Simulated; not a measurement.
## Cost against accuracy in the optics of SnSe2

Settings are changed, step by step, from a base run on SnSe2.

Program: an electronic-structure code. Level of theory: DFT, PBE, plane-wave PAW, default files, scalar-relativistic, independent-particle optical response without local fields. Results are calculated unless marked as measured.

### Step 1. Set-up

Symmetry: P-3m1, No. 164, trigonal system. The conventional cell has a = 3.811 Å, b = 3.811 Å, c = 6.136 Å, α = 90.00°, β = 90.00°, γ = 120.00°. Nearest to Sn lie 6 Se at 2.68 Å. Nearest to Se lie 3 Sn at 2.68 Å. Farther neighbours and most contacts between anions are not listed.

### Step 2. Spectrum

The spectrum is a sum over vertical transitions between filled and empty bands at the fixed density, so many empty bands are needed.

File input.yaml:

```yaml
crystal:
  lattice:
    - [3.811, 0.0, 0.0]
    - [-1.9055, 3.3004228138, 0.0]
    - [0.0, 0.0, 6.136]
  atoms:
    - { symbol: Sn, position: [0.0, 0.0, 0.0] }
    - { symbol: Se, position: [0.6666666667, 0.3333333333, 0.751] }
    - { symbol: Se, position: [0.3333333333, 0.6666666667, 0.249] }
kpoints:
  mp_grid: { grid: [7, 7, 4] }
scf:
  occupations: { method: fixed }
hamiltonian:
  xc: pbe
  pseudopotentials: { kind: paw }
output:
  optics:
    e_range: [0, 14]
    de: 0.05
    sigma: 0.1
    nscf_kmesh: { grid: [9, 9, 4] }
    bands: { spectra_wanted_up_to: 14 }
```

Run with:

```
dft run input.yaml --threads 4 --pin off --max-ram 8192MiB --backend cpu --events-out ev --progress --plain --runs-dir out
```

Numbers of over 12 decimals in the logs are rounded to 6 here.

Output:

```text
[...]
Crystal: 3 atoms, lattice volume = 77.178 Å³
Basis set: ecut = 420 eV, 1485 PW (Γ)
Bands: 28, of which v1, the nominal top of the filled ones, is band 23 counted from 1 (22 counted from 0)
[...]
Space group: P-3m1 (ITA 164), of the structure as read, at distance tolerance 4.3e-5 Å
k-points: 28 of 196
[...]
preconditioner: auto → Resta (q_TF=auto, 2.503 Å⁻¹)  ε∞=2.8  [insulator: Δε(μ)=0.833 eV  Ē_g=16.243 eV  n_scr=22 (ndim 8)  ℏωp=21.6 eV  f_vac=0.080  ε∞_Penn≈2.8]
[...]
SCF 1 converged in 9 iterations: F = -16963.270390 eV  dr2 = 1.03e-12
[...]
SCF converged after 9 iterations
Free energy (F): -16963.270390 eV
[...]
Fermi energy:    8.106149 eV
[...]
(head of the table of spectra)
# eps_inf(xx yy zz) = 11.698453 11.698453 11.125034
# eps_inf_bands = all
# eps_inf_summed_bands(xx yy zz) = 11.614089 11.614089 11.039962
# eps_inf_completed(xx yy zz) = 11.698453 11.698453 11.125034
# k_sum = mesh_cells
# eps2_relative_error = 0.0009
# eps_inf_relative_error = 0.0037
# f_sum_n_eff(xx yy zz) = 18.991334 18.991334 18.919581 of n_electrons = 46.000000
# f_sum_n_eff_momentum_only(xx yy zz) = 16.448256 16.448256 16.317468
# n_bands = 48
# n_bands_set_by = photon_energy
# valid_up_to_ev = 21.337700
# evaluated_top_ev = 73.550000
# all_electron_strengths = true
# band_completion = completed
# lanczos_steps = 7
# wanted_up_to_ev = 14.000000
# change_inside_cells = 0.0002 (estimated)
```

Wall time 1.7 min (4 threads of AMD EPYC (Zen 3), shared host); peak memory 1 GiB.

Numbers from this step:

```
electronic dielectric constant ε∞, mean over x, y and z (by symmetry where fewer were run)                                                          : 11.51
absorption onset, first axis (α over 10⁴ cm⁻¹, or the direct gap if that lies higher)                                                               : 1.275 eV
main peak of Im epsilon, first axis                                                                                                                 : 3.867 eV
photocurrent from vertical transitions in a film 500 nm thick on a perfect mirror (two passes), AM1.5G, no front reflection, all carriers collected : 37.62 mA/cm²
least direct gap on the mesh                                                                                                                        : 1.104 eV
bands summed                                                                                                                                        : 48
spectra valid up to                                                                                                                                 : 21.34 eV
program's estimate of the k-sum error in Im epsilon                                                                                                 : 0.09 %
electrons in the f-sum                                                                                                                              : 18.99
```

The Im ε has structure finer than the step of the table below, so its rows give means over 0.5 eV, whole bins alone (the curve runs from 0 to 14 eV). Peaks (eV: height): E ∥ x or y 3.85: 19.1, 5.00: 17.4, 8.45: 5.70; E ∥ z 1.80: 10.2, 5.15: 17.9, 5.75: 18.1, 8.45: 6.05.

The Im ε by photon energy; means over each step:

```csv
photon energy (eV),E ∥ x or y,E ∥ z
0.5,0,0
1.0,0.0342,0.211
1.5,2.27,5.93
2.0,5.24,9.75
2.5,6.88,6.63
3.0,7.09,3.95
3.5,16.4,3.41
4.0,17.6,5.15
4.5,15.5,9.27
5.0,16.1,16.3
5.5,11.0,15.7
6.0,8.60,13.7
6.5,5.58,8.36
7.0,4.14,4.80
7.5,2.69,3.32
8.0,3.46,4.04
8.5,5.04,5.60
9.0,3.48,4.61
9.5,2.73,3.58
10.0,2.10,2.75
10.5,1.75,1.76
11.0,1.55,1.46
11.5,1.28,1.36
12.0,1.04,1.24
12.5,0.973,0.970
13.0,0.932,0.767
13.5,0.906,0.713
```

### Step 3. Scissors of 0.4 eV

The gap is opened by hand; the transitions move up and the static response falls.

Edit input.yaml of step 2 so:

```diff
@@ -21,2 +21,3 @@
     sigma: 0.1
+    scissors: 0.4
     nscf_kmesh: { grid: [9, 9, 4] }
```

Output:

```text
[...]
Crystal: 3 atoms, lattice volume = 77.178 Å³
Basis set: ecut = 420 eV, 1485 PW (Γ)
Bands: 28, of which v1, the nominal top of the filled ones, is band 23 counted from 1 (22 counted from 0)
[...]
k-points: 28 of 196
[...]
SCF 1 converged in 9 iterations: F = -16963.270390 eV  dr2 = 1.03e-12
[...]
SCF converged after 9 iterations
Free energy (F): -16963.270390 eV
[...]
Fermi energy:    8.106149 eV
[...]
(head of the table of spectra)
# eps_inf(xx yy zz) = 10.663281 10.663281 10.038935
# eps_inf_bands = all
# eps_inf_summed_bands(xx yy zz) = 10.576738 10.576738 9.951026
# eps_inf_completed(xx yy zz) = 10.663281 10.663281 10.038935
# k_sum = mesh_cells
# eps2_relative_error = 0.0009
# eps_inf_relative_error = 0.0037
# f_sum_n_eff(xx yy zz) = 18.763536 18.763536 18.675189 of n_electrons = 46.000000
# f_sum_n_eff_momentum_only(xx yy zz) = 16.359407 16.359407 16.219549
# n_bands = 47
# n_bands_set_by = photon_energy
# valid_up_to_ev = 20.905377
# evaluated_top_ev = 73.550000
# all_electron_strengths = true
# band_completion = completed
# lanczos_steps = 7
# wanted_up_to_ev = 14.000000
# change_inside_cells = 0.0002 (estimated)
```

Elapsed: 1.7 min, on 4 threads; peak memory 1 GiB.

Numbers from this step:

* electronic dielectric constant ε∞, mean over x, y and z (by symmetry where fewer were run): 10.46
* absorption onset, first axis (α over 10⁴ cm⁻¹, or the direct gap if that lies higher): 1.658 eV
* main peak of Im epsilon, first axis: 4.267 eV
* photocurrent from vertical transitions in a film 500 nm thick on a perfect mirror (two passes), AM1.5G, no front reflection, all carriers collected: 24.33 mA/cm²
* least direct gap on the mesh: 1.504 eV
* bands summed: 47
* spectra valid up to: 20.91 eV
* electrons in the f-sum: 18.76

The runs together, line E ∥ x or y. The Im ε, E ∥ x or y by photon energy; read off at these points:

```
photon energy (eV)  base run  scissors of 0.4 eV
             1.000    7.0e-5                   0
             1.250     0.374                   0
             1.500      2.37             0.00449
             1.750      3.83                1.34
             2.000      5.27                2.86
             2.250      6.43                4.45
             2.450      7.32                5.56
             2.500      7.20                5.83
             2.750      6.08                7.06
             3.000      5.96                6.85
             3.250      13.2                5.33
             3.500      16.8                7.43
             3.750      17.6                16.8
             3.850      19.1                17.2
             4.000      17.6                16.0
             4.250      16.5                19.1
             4.500      14.8                16.5
             4.750      16.1                15.8
             5.000      17.4                14.9
             5.250      13.0                16.5
             5.500      9.95                16.2
             5.750      11.2                11.6
             6.000      8.51                10.4
             6.250      6.00                10.6
             6.500      5.47                7.23
             6.750      5.49                5.56
             7.000      3.99                5.61
             7.250      3.13                4.91
             7.500      2.59                3.61
             7.750      2.64                2.82
             8.000      3.58                2.58
             8.250      4.36                2.92
             8.450      5.70                3.68
             8.500      5.63                3.75
             8.750      4.05                5.20
             9.000      3.42                5.01
             9.250      3.09                3.65
             9.500      2.73                3.43
             9.750      2.39                2.94
            10.000      2.08                2.59
            10.250      1.86                2.27
            10.500      1.74                1.97
            10.750      1.66                1.78
            11.000      1.57                1.74
            11.250      1.40                1.59
            11.500      1.29                1.54
            11.750      1.13                1.34
            12.000      1.04                1.24
            12.250     0.962                1.09
            12.500     0.986               0.994
            12.750     0.944               0.979
            13.000     0.923               0.972
            13.250     0.949               0.926
            13.500     0.898               0.937
            13.750     0.867               0.944
            14.000     0.816               0.881
```

ε∞ goes from 11.5 to 10.5, the least direct gap goes from 1.10 to 1.50 eV, the onset goes from 1.27 to 1.66 eV and the main peak goes from 3.87 to 4.27 eV, at about the same cost.

### Step 4. Scissors of 0.8 eV

A scissors shift moves all empty bands up rigidly, as a cheap stand-in for the quasiparticle correction.

Edit input.yaml of step 3 so:

```diff
@@ -21,3 +21,3 @@
     sigma: 0.1
-    scissors: 0.4
+    scissors: 0.8
     nscf_kmesh: { grid: [9, 9, 4] }
```

Output:

```text
[...]
Crystal: 3 atoms, lattice volume = 77.178 Å³
Basis set: ecut = 420 eV, 1485 PW (Γ)
Bands: 28, of which v1, the nominal top of the filled ones, is band 23 counted from 1 (22 counted from 0)
[...]
k-points: 28 of 196
[...]
SCF 1 converged in 9 iterations: F = -16963.270390 eV  dr2 = 1.03e-12
[...]
SCF converged after 9 iterations
Free energy (F): -16963.270390 eV
[...]
Fermi energy:    8.106149 eV
[...]
(head of the table of spectra)
# eps_inf(xx yy zz) = 9.839120 9.839120 9.210292
# eps_inf_bands = all
# eps_inf_summed_bands(xx yy zz) = 9.750273 9.750273 9.119732
# eps_inf_completed(xx yy zz) = 9.839120 9.839120 9.210292
# k_sum = mesh_cells
# eps2_relative_error = 0.0009
# eps_inf_relative_error = 0.0038
# f_sum_n_eff(xx yy zz) = 18.542506 18.542506 18.444634 of n_electrons = 46.000000
# f_sum_n_eff_momentum_only(xx yy zz) = 16.272198 16.272198 16.125537
# n_bands = 46
# n_bands_set_by = photon_energy
# valid_up_to_ev = 20.933352
# evaluated_top_ev = 73.900000
# all_electron_strengths = true
# band_completion = completed
# lanczos_steps = 7
# wanted_up_to_ev = 14.000000
# change_inside_cells = 0.0002 (estimated)
```

Elapsed: 99 s, on 4 threads; peak memory 1 GiB; 6.4 min of CPU time.

Numbers from this step:

| Item | Value |
| --- | --- |
| electronic dielectric constant ε∞, mean over x, y and z (by symmetry where fewer were run) | 9.630 |
| absorption onset, first axis (α over 10⁴ cm⁻¹, or the direct gap if that lies higher) | 2.047 eV |
| main peak of Im epsilon, first axis | 4.667 eV |
| photocurrent from vertical transitions in a film 500 nm thick on a perfect mirror (two passes), AM1.5G, no front reflection, all carriers collected | 14.02 mA/cm² |
| least direct gap on the mesh | 1.904 eV |
| bands summed | 46 |
| spectra valid up to | 20.93 eV |
| electrons in the f-sum | 18.54 |

The Im ε, E ∥ x or y has structure finer than the step of the table below, so its rows give means over 0.5 eV, whole bins alone (the curve runs from 0 to 14 eV). Peaks (eV: height): base run 3.85: 19.1, 5.00: 17.4, 8.45: 5.70; scissors of 0.8 eV 4.65: 19.1, 5.80: 17.4, 9.25: 5.70.

The runs together, line E ∥ x or y. Im ε, E ∥ x or y against photon energy; means over each step:

```csv
photon energy (eV),base run,scissors of 0.8 eV
0.5,0,0
1.0,0.0342,0
1.5,2.27,0
2.0,5.24,0.555
2.5,6.88,3.52
3.0,7.09,6.26
3.5,16.4,6.29
4.0,17.6,11.4
4.5,15.5,17.4
5.0,16.1,16.5
5.5,11.0,15.8
6.0,8.60,14.1
6.5,5.58,10.5
7.0,4.14,6.67
7.5,2.69,5.29
8.0,3.46,3.32
8.5,5.04,2.74
9.0,3.48,4.33
9.5,2.73,4.46
10.0,2.10,3.19
10.5,1.75,2.46
11.0,1.55,1.91
11.5,1.28,1.67
12.0,1.04,1.45
12.5,0.973,1.18
13.0,0.932,0.991
13.5,0.906,0.953
```

ε∞ goes from 11.5 to 9.63, the least direct gap goes from 1.10 to 1.90 eV, the onset goes from 1.27 to 2.05 eV and the main peak goes from 3.87 to 4.67 eV, at about the same cost.

### Step 5. Scissors of 1.2 eV

Edit input.yaml of step 4 so:

```diff
@@ -21,3 +21,3 @@
     sigma: 0.1
-    scissors: 0.8
+    scissors: 1.2
     nscf_kmesh: { grid: [9, 9, 4] }
```

Output:

```text
[...]
Crystal: 3 atoms, lattice volume = 77.178 Å³
Basis set: ecut = 420 eV, 1485 PW (Γ)
Bands: 28, of which v1, the nominal top of the filled ones, is band 23 counted from 1 (22 counted from 0)
[...]
k-points: 28 of 196
[...]
SCF 1 converged in 9 iterations: F = -16963.270390 eV  dr2 = 1.03e-12
[...]
SCF converged after 9 iterations
Free energy (F): -16963.270390 eV
[...]
Fermi energy:    8.106149 eV
[...]
(head of the table of spectra)
# eps_inf(xx yy zz) = 9.161215 9.161215 8.547795
# eps_inf_bands = all
# eps_inf_summed_bands(xx yy zz) = 9.073053 9.073053 8.457958
# eps_inf_completed(xx yy zz) = 9.161215 9.161215 8.547795
# k_sum = mesh_cells
# eps2_relative_error = 0.0009
# eps_inf_relative_error = 0.0039
# f_sum_n_eff(xx yy zz) = 18.542506 18.542506 18.444634 of n_electrons = 46.000000
# f_sum_n_eff_momentum_only(xx yy zz) = 16.272198 16.272198 16.125537
# n_bands = 46
# n_bands_set_by = photon_energy
# valid_up_to_ev = 21.333352
# evaluated_top_ev = 74.300000
# all_electron_strengths = true
# band_completion = completed
# lanczos_steps = 6
# wanted_up_to_ev = 14.000000
# change_inside_cells = 0.0001 (estimated)
```

The job ended after 1.7 min (4 threads; peak memory 1 GiB).

This step gave:

- electronic dielectric constant ε∞, mean over x, y and z (by symmetry where fewer were run): 8.957
- absorption onset, first axis (α over 10⁴ cm⁻¹, or the direct gap if that lies higher): 2.434 eV
- main peak of Im epsilon, first axis: 5.067 eV
- photocurrent from vertical transitions in a film 500 nm thick on a perfect mirror (two passes), AM1.5G, no front reflection, all carriers collected: 7.288 mA/cm²
- least direct gap on the mesh: 2.304 eV
- spectra valid up to: 21.33 eV

The runs together, line E ∥ x or y. Table of Im ε, E ∥ x or y by photon energy; read off at these points:

```
photon energy (eV)  base run  scissors of 1.2 eV
             1.000    7.0e-5                   0
             1.250     0.374                   0
             1.500      2.37                   0
             1.750      3.83                   0
             2.000      5.27                   0
             2.250      6.43              5.8e-4
             2.450      7.32               0.374
             2.500      7.20               0.815
             2.750      6.08                2.60
             3.000      5.96                4.15
             3.250      13.2                5.56
             3.500      16.8                6.73
             3.750      17.6                7.03
             3.850      19.1                6.66
             4.000      17.6                5.67
             4.250      16.5                6.57
             4.500      14.8                15.4
             4.750      16.1                16.2
             5.000      17.4                18.5
             5.050      17.0                19.1
             5.250      13.0                16.9
             5.500      9.95                16.3
             5.750      11.2                14.7
             6.000      8.51                16.3
             6.250      6.00                17.0
             6.500      5.47                12.2
             6.750      5.49                9.98
             7.000      3.99                11.0
             7.250      3.13                7.83
             7.500      2.59                5.75
             7.750      2.64                5.56
             8.000      3.58                5.25
             8.250      4.36                3.78
             8.450      5.70                3.13
             8.500      5.63                2.97
             8.750      4.05                2.58
             9.000      3.42                2.75
             9.250      3.09                3.68
             9.500      2.73                4.77
             9.750      2.39                5.37
            10.000      2.08                3.82
            10.250      1.86                3.44
            10.500      1.74                3.00
            10.750      1.66                2.66
            11.000      1.57                2.33
            11.250      1.40                2.02
            11.500      1.29                1.82
            11.750      1.13                1.75
            12.000      1.04                1.62
            12.250     0.962                1.56
            12.500     0.986                1.37
            12.750     0.944                1.27
            13.000     0.923                1.11
            13.250     0.949                1.02
            13.500     0.898               0.968
            13.750     0.867               0.979
            14.000     0.816               0.934
```

ε∞ goes from 11.5 to 8.96, the least direct gap goes from 1.10 to 2.30 eV, the onset goes from 1.27 to 2.43 eV and the main peak goes from 3.87 to 5.07 eV, at about the same cost.

(Part 1 of 2 ends here.)

[Logs are printed without paths, hosts, clocks, repeated set-up lines and the standing remarks that a program may print on its own settings, such as how far it seeks lower states.]

[Hosts, paths, dates, database ids (printed as entryN), source tags and the programs' standing remarks are cut or masked in the printed files.]
